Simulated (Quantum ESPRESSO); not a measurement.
System: PbS (Galena), space group Fm-3m.

It takes space group Fm-3m (No. 225, cubic). The conventional cell has a = 6.010 Å, b = 6.010 Å, c = 6.010 Å, α = 90.00°, β = 90.00°, γ = 90.00°. Nearest to Pb lie 6 S at 3.00 Å. S has 6 Pb at 3.00 Å nearest. Farther neighbours and most contacts between anions are not listed.

```
CELL_PARAMETERS angstrom
-3.00478 0.00000 3.00478
0.00000 3.00478 3.00478
-3.00478 3.00478 0.00000
ATOMIC_POSITIONS crystal
Pb 0.00000 0.00000 0.00000
S 0.50000 0.50000 0.50000
```

Method: DFT PBE, scalar-relativistic, plane waves, PseudoDojo norm-conserving pseudopotentials (Quantum ESPRESSO 7.5). Settings: cutoff 62 Ry, 12×12×12 k-mesh, fixed occupations, response threshold 1.00e-18, field response on, q point (0, 0, 0).

The database entry behind the starting cell differs from later determinations by our own check (about 0.1 % short), so it need not match the best structure at ambient conditions.

What does the calculation give for the Born charge (rows field, columns displacement), before the sum rule?

Neutrality makes the Born charges add up to zero. The most electronegative element, S, alone carries negative charge. Mean Born charge (rows field, columns displacement), before the sum rule: Pb1 4.34, S2 -4.34 e.

Born charge (rows field, columns displacement), before the sum rule (e), principal values of the symmetric part by kind of site:

| atom | atoms with these values | low | middle | high | mean |
| --- | --- | --- | --- | --- | --- |
| Pb1 | 1 | 4.34 | 4.34 | 4.34 | 4.34 |
| S2 | 1 | -4.34 | -4.34 | -4.34 | -4.34 |

In full for Pb1:

```
4.34 0.00 0.00
0.00 4.34 0.00
0.00 0.00 4.34
```

Measured cost of this study's runs, whether or not they are used above (PBE, PbS, 2 atoms, k-mesh 12×12×12, cutoff 62 Ry), all on 4 MPI ranks of AMD EPYC 7B13 (Zen 3), shared host:

| program | run | wall time |
| --- | --- | --- |
| Quantum ESPRESSO's pw.x | SCF | 14 s |
| Quantum ESPRESSO's ph.x | phonons by linear response | 4.5 min |

Each time is that of one step. Some steps read the files of earlier runs, which need not all be listed here.

[Host names and launcher messages were left out of these logs when they were recorded.]

[Logs are printed without paths, hosts, clocks, repeated set-up lines and the standing remarks that a program may print on its own settings, such as how far it seeks lower states.]

[Hosts, paths, dates, database ids (printed as entryN), source tags and the programs' standing remarks are cut or masked in the printed files.]
